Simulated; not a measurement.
# Charge state −1 of Cl_i (8-fold void) in SrCl2 (Fm-3m), part 2 of 2

One charge state (−1) of a self-interstitial in SrCl2 (Fm-3m), run in a cell of 54 host atoms with 1 Cl put in.

Plane-wave PAW DFT, PBEsol; relaxation and single points of a defect supercell at fixed charge in a uniform background.

So far: Set-up; Relaxing the atoms, PBEsol.

## 3. Single point

Level of this step: plane-wave PAW DFT, PBEsol; single point of a charged defect supercell on the structure relaxed with PBEsol.

Defect states can disperse in a cell of this size, so the energy is taken again at a 2×2×2 shifted mesh, on the relaxed structure. This run also reports how far each state near the gap is spread.

The sampling is now a 2×2×2 shifted mesh.

Input file qm1.point/input.yaml:

```yaml
crystal:
  checkpoint: "../qm1.relax.run"
  host: checkpoint
total_charge: -1
basis:
  ecutwfc: 420
  xc_grid: 2
hamiltonian:
  xc: pbesol
kpoints:
  mp_grid: { grid: [2, 2, 2], shift: [0.5, 0.5, 0.5] }
scf:
  occupations: { method: fermi_dirac, width: 0.01 }
  max_iter: 80
output:
  forces: true
  eigenvalues: true
  charged_corrections:
    epsilon: 3.02
    static_epsilon: 7.8
    defect_position: [0.25, 0.833333, 0.166667]
  eigenstates: { localisation: true }
  populations: true
  band_densities: [{ bands: [v1, v1] }, { bands: [c1, c1] }]
  write_density: true
  write_potential: true
  volumetric_format: npy
  elf: true
checkpoint:
  read: "../qm1.relax.run"
  write: "../qm1.point.run"
  compress: false
  write_wavefunctions: false
  write_every: 100000
```

Started as:

```bash
$ dft run input.yaml --threads 4 --pin off --max-ram 7536MiB --backend cpu --events-out ev --progress --plain --runs-dir out
```

Numbers of over 12 decimals in the logs are rounded to 6 here.

What it wrote:

```text
[...]
crystal.checkpoint: the structure is that of <dir>, a `relax` run, at its step 4: its result, under pbesol at a charge of -1 e; 55 atoms read, 0 with a starting moment; crystal.structure_sha256 for this input is
[...]
Crystal: 55 atoms, lattice volume = 1483.219 Å³
Basis set: ecut = 420 eV, 29085 PW (Γ), exchange–correlation on 144×200×200 points (8 copies of the dense FFT grid, shifted against one another)
Bands: 275, of which v1, the nominal top of the filled ones, is band 220 counted from 1 (219 counted from 0)
Symmetry: 1 space group operations
[...]
k-points: 4 of 8 (time reversal used)
[...]
SCF iter   4: F=-102240.179999 eV  HF=-102240.179998 eV  |F-HF|=6.82e-8  |Δ(HF+E_count)|=   4.24e-7  Δρ=9.09e-7  dr2=2.44e-8  ethr=2.27e-11  ⟨swp⟩=14.0  Hψ=9142  notcnv=0
SCF 1 converged in 4 iterations: F = -102240.179999 eV  dr2 = 2.44e-8
[...]
SCF converged after 4 iterations
Free energy (F): -102240.179999 eV
[...]
Internal energy: -102240.179999 eV  (E = F + TS)
E sigma→0 (E₀):  -102240.179999 eV
Fermi energy:    6.391509 eV
[...]
--- Forces (eV/Å), atoms counted from 1 ---
  atom   1  Sr    -0.00550719    -0.01767869    -0.00706058
  atom   2  Cl     0.00625772     0.00159407     0.00344963
  atom   3  Cl    -0.00508542     0.00124492    -0.00877268
  [... 7 atoms left out ...]
  atom  11  Cl     0.00826225     0.00119035     0.00496646
  [... 8 atoms left out ...]
  atom  20  Cl    -0.01018025    -0.00412436    -0.00284121
  atom  21  Cl     0.01214677     0.00573177     0.00460237
  [... 2 atoms left out ...]
  atom  24  Cl    -0.00598545    -0.00869228     0.00311577
  [... 1 atom left out ...]
  atom  26  Cl     0.00645058     0.00836104    -0.00437713
  [... 19 atoms left out ...]
  atom  46  Sr     0.00150868     0.00199506    -0.00107463
  atom  47  Cl    -0.00420953     0.01089740     0.01263413
  atom  48  Cl     0.00833563    -0.00872488    -0.00911020
  [... 6 atoms left out ...]
  atom  55  Cl    -0.00291060     0.00114594    -0.00198751
  max |Σ_I F_I| component: 3.46e-6 eV/Å
--- Charged-cell corrections in eV (Makov–Payne, q = -1.000 e, ε = 3.020 of the electrons, 7.800 with the ions) ---
[...]
E_corr1          = +0.586238  (monopole, q²α_M/2εL)
  F Makov-Payne    = n/a  (the rows are of the electrons' constant alone; dft place-levels tells what screens the charge)
[...]
--- Band table (eV) ---
[...]
[... further k-points left out ...]
--- Löwdin populations: 55 sites ---
  site symbol       q [e]
     0     Sr      8.3654
     1     Cl      7.7165
     2     Cl      7.7081
  [... 7 atoms left out ...]
    10     Cl      7.7084
  [... 8 atoms left out ...]
    19     Cl      7.7067
    20     Cl      7.7066
  [... 2 atoms left out ...]
    23     Cl      7.7083
  [... 1 atom left out ...]
    25     Cl      7.7081
  [... 19 atoms left out ...]
    45     Sr      8.3655
    46     Cl      7.7072
    47     Cl      7.7074
  [... 6 atoms left out ...]
    54     Cl      7.7233
  spilling = 0.008932 (of n_electrons = 440.000000)
--- Band densities, each state counted as filled ---
  window                                       electrons  max residual (eV)  cut levels
  bands: [v1, v1]                               2.000000             2.5e-9           0
  bands: [c1, c1]                               2.000000             5.0e-4           0
```

Wall time 2 min (4 threads of Arm Neoverse V1, shared host); peak memory 6.3 GiB; 8 min of CPU time.

Reading the cycles: dr2 is the Hartree energy of the density residual (eV), the measure of convergence; HF is the Harris–Foulkes estimate of the energy, which meets the free energy F at convergence.

Under PBEsol at a 2×2×2 shifted mesh the largest force component on this structure is 0.02 eV/Å.

From eigenstates.tsv, first k-point; energies on the run's zero. The participation number counts the atoms that a state is spread over, of 55; bands count from 0.

| spin | band | energy (eV) | occupation | participation | largest share on | share |
| --- | --- | --- | --- | --- | --- | --- |
| both | 214 | 3.306 | 2.00 | 24.3 | Cl30 | 0.07 |
| both | 215 | 3.365 | 2.00 | 35.7 | Cl30 | 0.04 |
| both | 216 | 3.372 | 2.00 | 33.4 | Cl30 | 0.05 |
| both | 217 | 3.805 | 2.00 | 3.2 | Cl55 | 0.54 |
| both | 218 | 3.836 | 2.00 | 2.9 | Cl55 | 0.56 |
| both | 219 | 3.846 | 2.00 | 2.9 | Cl55 | 0.56 |
| both | 220 | 8.944 | 0.00 | 52.3 | Sr4 | 0.02 |
| both | 221 | 9.112 | 0.00 | 40.0 | Sr10 | 0.04 |
| both | 222 | 9.222 | 0.00 | 37.0 | Sr46 | 0.07 |
| both | 223 | 9.230 | 0.00 | 39.0 | Sr43 | 0.05 |
| both | 224 | 9.268 | 0.00 | 37.7 | Sr16 | 0.07 |

Under PBEsol at the first k-point of a 2×2×2 shifted mesh, the highest filled state is spread over 3 of 55 atoms, and the lowest empty one, 5.10 eV above it, is spread over 52 of 55 atoms.

Valence electrons by atom (Löwdin), nearest atoms first, with the excess over far atoms of the same element, which can also hold differences between inequivalent host sites (the log counts sites from 0):

| atom | distance from the centre (Å) | electrons | excess |
| --- | --- | --- | --- |
| Cl55 | 0.02 | 7.723 | 0.006 |
| Cl20 | 3.17 | 7.707 | -0.011 |
| Cl48 | 3.17 | 7.707 | -0.010 |
| Cl11 | 3.17 | 7.708 | -0.009 |
| Cl24 | 3.18 | 7.708 | -0.010 |
| Cl21 | 3.18 | 7.707 | -0.011 |
| Cl26 | 3.18 | 7.708 | -0.010 |
| Cl3 | 3.19 | 7.708 | -0.010 |

Smooth density of the highest filled band in the ac plane at fractional y = 0.833, through the centre, with atoms of Cl within 0.45 Å of it.

Ten steps, logarithmic in the rise over the least value, from '_' (0.00 Å⁻³) to '@' (0.26 Å⁻³), each cell a mean:
```
__________________..::::..____________________________
____________________........__________________________
______________________________________________________
______________________________________________________
______________________________________________________
______________________________________________________
______________________________________________________
______________________________________________________
______________________________________________________
______________________________________________________
______________________________________________________
______________________________________________________
______________________________________________________
______________________________________________________
....::::..____________________________________________
__........____________________________________________
______....______________________________________....__
__..--==++++==::..____..________________________......
__::==##%%@@%%##++--..____________________________..__
__..--**%%@@%%%%%%##==..______________________________
____..--**%%%%%%@@@@**==..____________________________
________::==++######**==::____..______________________
____....____..::------::..__......____________________
______________________________________________________
```
Columns run along a (9.8 Å), rows up along c (14.7 Å). Atoms in or near the plane, at fractional coordinates: Cl at (0.25, 0.17).

Smooth density of the lowest empty band in the ac plane at fractional y = 0.833, through the centre, with atoms of Cl within 0.45 Å of it.

Ten steps, logarithmic in the rise over the least value, from '_' (0.09 × 1e-3 Å⁻³) to '@' (2.51 × 1e-3 Å⁻³), each cell a mean:
```
==**##%%%%####**++**####**++**##%%%%%%##**==--++**++::
**##%%%%%%%%%%%%%%####%%######%%@@@@@@@@%%%%##********
**##%%%%@@@@@@@@%%%%%%######%%%%@@@@@@@@@@@@@@%%##++++
++##%%%%@@@@@@@@@@%%%%##******%%@@@@@@@@@@@@@@@@%%##++
****##%%%%%%%%%%%%%%%%##**++==**%%@@@@@@@@@@@@@@@@%%##
%%%%%%%%%%%%%%%%%%%%%%####******##%%%%@@@@@@@@@@@@@@%%
##%%@@@@%%****##########****##%%##**####%%@@@@@@%%%%##
==**%%%%%%**==++**####**++--==++****++==++**######**++
==++**####**++++**%%@@@@##****##%%%%%%##**++++**##**++
**######%%%%########@@@@@@%%%%%%@@@@@@@@@@%%######%%##
**##%%%%%%%%%%%%%%%%%%######%%@@@@@@@@@@@@@@@@%%##**++
++**##%%%%%%@@@@%%%%%%##**++##%%@@@@@@@@@@@@@@@@%%##++
****##%%%%@@@@@@@@@@%%%%##++++**%%@@@@@@@@@@@@@@@@%%##
####%%%%%%%%%%@@@@@@%%%%##**++++**##%%@@@@@@@@@@@@%%%%
####%%########%%%%%%%%##**++++**##++++##%%%%@@@@%%%%##
==++****++==++****######**==::==**++==--++##%%%%####++
::::--====--....--++######********####******##%%%%##++
++--::::::::____::++**##%%######%%%%%%%%%%####%%%%%%**
++==::..--====--::--==++**####%%%%%%%%%%%%%%%%%%##****
--::....==**++**++--..::--==**##%%%%%%%%%%%%%%%%%%##++
++==--::::==++++**==..::--==++**%%%%%%%%%%%%%%%%%%%%##
####**++--....----::..::==++**####%%%%%%%%%%%%%%%%%%%%
##%%%%##++::__..------::::==**##%%%%########%%%%######
++**####**==::..--++++==::::==**##%%##**++++******++==
```
Columns run along a (9.8 Å), rows up along c (14.7 Å). Atoms in or near the plane, at fractional coordinates: Cl at (0.25, 0.17).

Valence density in the ac plane at fractional y = 0.833, through the centre, with atoms of Cl within 0.45 Å of it. It is the smooth field of the valence electrons, not physical close to the nuclei.

Ten steps, logarithmic in the rise over the least value, from '_' (0.0 e/Å³) to '@' (1.7 e/Å³), each cell a mean:
```
==--======------==++****++==------====----==++******++
++--::::::....::--++**##**++==::........::::==**####**
++--::..________..--==++**++==--..________..::--++++++
----::..__________..::--======--::..__________..::----
====--::..__________..::--======--::..__________..::--
******++==::..______..::==++******==--..______....--==
++######**==::::::::::::--++**####**++--::::::::::::==
==++******==----==++++==----==******++==----==++====--
==----====------==**####**==----======----==++**##**++
++--::........::--++**####**==::::........::==**####**
++--::..________..--==++++++==--..________..::--++++++
==--::..__________..::--------::..____________..::--==
======--..__________..::--======--::..__________..--==
******++==::..______..::--++****++==--....____....--==
++**##**++--::::::::::::--==**####**++--::::::::::::--
--==++++++==----====++========++****++==--==++++==----
--------==------==++******++------==------==********==
==--==++++**++==--==++******==--::......::--++**##**++
==--==**%%@@@@%%**======++++==--..________..::==++++++
----==**%%@@%%@@@@##++--------::....__________..::----
------==**%%@@@@@@@@**==----------::..__________..::--
++**++====++##%%%%##**==--==++**++==--::..____..::--==
**####**++----====++==----==++**##**++--::::::::::--==
==++****++==------====------==++****++==----========--
```
Columns run along a (9.8 Å), rows up along c (14.7 Å). Atoms in or near the plane, at fractional coordinates: Cl at (0.25, 0.17).

From the caveats of place-levels on the PBEsol run of this state at a 2×2×2 shifted mesh, each cut to its opening words:

- charge −1: it parts from the run at its places by a charge that spreads by about 2.3 Å along one vector (1.4 Å or more is wide), by its potential at epsilon 3.02, taken [...]
- charge −1: its alignment with the host at atomic sites is doubtful: the mean over the far sites moves by +0.0969 eV from their farther parts to their nearer, more than [...]

## 4. What came out

```json
{
  "charge": "−1",
  "total moment": "none, the run has no spin polarisation",
  "energy gained in the first finished relaxation of this state as set up": "1.42 eV, from the start as set up",
  "largest displacement from the places given at the start": "0.21 Å",
  "neighbours of Cl55": "Cl 3.18, Cl 3.18, Cl 3.18, Cl 3.18, Cl 3.18, Cl 3.18, Cl 3.18, Cl 3.19, Sr 3.24 Å",
  "highest filled state at the first k-point": "spread over 3 of 55 atoms",
  "lowest empty state at the first k-point": "5.10 eV above it, spread over 52 of 55 atoms"
}
```

What this shows: At charge −1 the cell relaxes by 1.42 eV from its start (a figure that depends in part on that start) in its first finished relaxation; after the last one (PBEsol) atoms stand up to 0.21 Å from the places given at the start; at the first k-point the highest filled state is spread over 3 of 55 atoms and the lowest empty one lies 5.10 eV above it. place-levels (PBEsol) holds charge −1 at 0 μB, and puts (0/−1) at 0.56 eV (no change of the lowest state) above the valence top, with a gap of 5.25 eV. The energy fell by 1.425 eV from the randomly displaced start; against the sites as typed, Sr4 ends farthest off, by 0.21 Å, once the mean shift is taken out. Against a neutral run at the same places, place-levels reads the difference in charge as wide (2.26 Å where it is widest against the cell, wide from 1.38 Å); the carrier so read can be that of either run. Limits: PBEsol makes the gap too small and tends to spread out bound carriers.

[Logs are printed without paths, hosts, clocks, repeated set-up lines and the standing remarks that a program may print on its own settings, such as how far it seeks lower states.]

[Hosts, paths, dates, database ids (printed as entryN), source tags and the programs' standing remarks are cut or masked in the printed files.]

[A defect's name tells the site on which it was built; relaxed atoms can leave that site.]

[For some hosts the program warned that the k-mesh of the response run may be too coarse for force constants and the static dielectric constant; such warnings are not shown here.]
